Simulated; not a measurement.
Wanted: a low index with the onset over 4 eV, as computed with an electronic-structure code, LDA, independent particles, without spin-orbit coupling.

Task: Which candidate fits best?
A. BN (P6_3mc)
B. CsSnBr3 (Pm-3m)
C. SiC (F-43m)
D. KBr (Fm-3m)
E. LiCl (Fm-3m)

Result: D. KBr: onset 4.03 eV, n(1550 nm) = 1.72, ε∞ 2.95; BN: onset 8.39 eV, n(1550 nm) = 2.17, ε∞ 4.70/4.86; CsSnBr3: onset 0.53 eV, n(1550 nm) = 2.88, ε∞ 7.82; LiCl: onset 5.99 eV, n(1550 nm) = 1.85, ε∞ 3.39; SiC: onset 4.51 eV, n(1550 nm) = 2.72, ε∞ 7.30. Onset means α over 10⁴ cm⁻¹ along the first axis, or the direct gap if that lies higher, at a semilocal gap, which is as a rule too small; an indirect gap lets a real crystal absorb weakly lower down.

Measured cost of this study's runs, whether or not they are used above (cutoff 420 eV), on shared hosts:

| run | level | formula | atoms | k-mesh | dense mesh | hardware | wall time |
| --- | --- | --- | --- | --- | --- | --- | --- |
| SCF and bands | PBE | BN | 4 | 10×10×5 | – | 4 threads of Intel Xeon Platinum 8488C (Sapphire Rapids) | 0.65 s |
| SCF and optical response | LDA | BN | 4 | 10×10×5 | 12×12×6 | 4 threads of Intel Xeon Platinum 8488C (Sapphire Rapids) | 15 s |
| SCF and bands | PBE | CsSnBr3 | 5 | 4×4×4 | – | 4 threads of Intel Xeon Platinum 8488C (Sapphire Rapids) | 8.3 s |
| SCF and optical response | LDA | CsSnBr3 | 5 | 4×4×4 | 4×4×4 | 4 threads of Intel Xeon Platinum 8488C (Sapphire Rapids) | 20 s |
| SCF and bands | PBE | LiCl | 2 | 8×8×8 | – | 4 threads of Intel Xeon Platinum 8488C (Sapphire Rapids) | 0.45 s |
| SCF and optical response | LDA | LiCl | 2 | 8×8×8 | 10×10×10 | 4 threads of Intel Xeon Platinum 8488C (Sapphire Rapids) | 2.7 s |
| SCF and bands | PBE | KBr | 2 | 6×6×6 | – | 4 threads of Arm Neoverse N1 | 1.4 s |
| SCF and optical response | LDA | KBr | 2 | 6×6×6 | 8×8×8 | 4 threads of Arm Neoverse N1 | 9.6 s |
| SCF and bands | PBE | SiC | 2 | 9×9×9 | – | 4 threads of Intel Xeon Platinum 8488C (Sapphire Rapids) | 0.45 s |
| SCF and optical response | LDA | SiC | 2 | 9×9×9 | 10×10×10 | 4 threads of Intel Xeon Platinum 8488C (Sapphire Rapids) | 1.9 s |
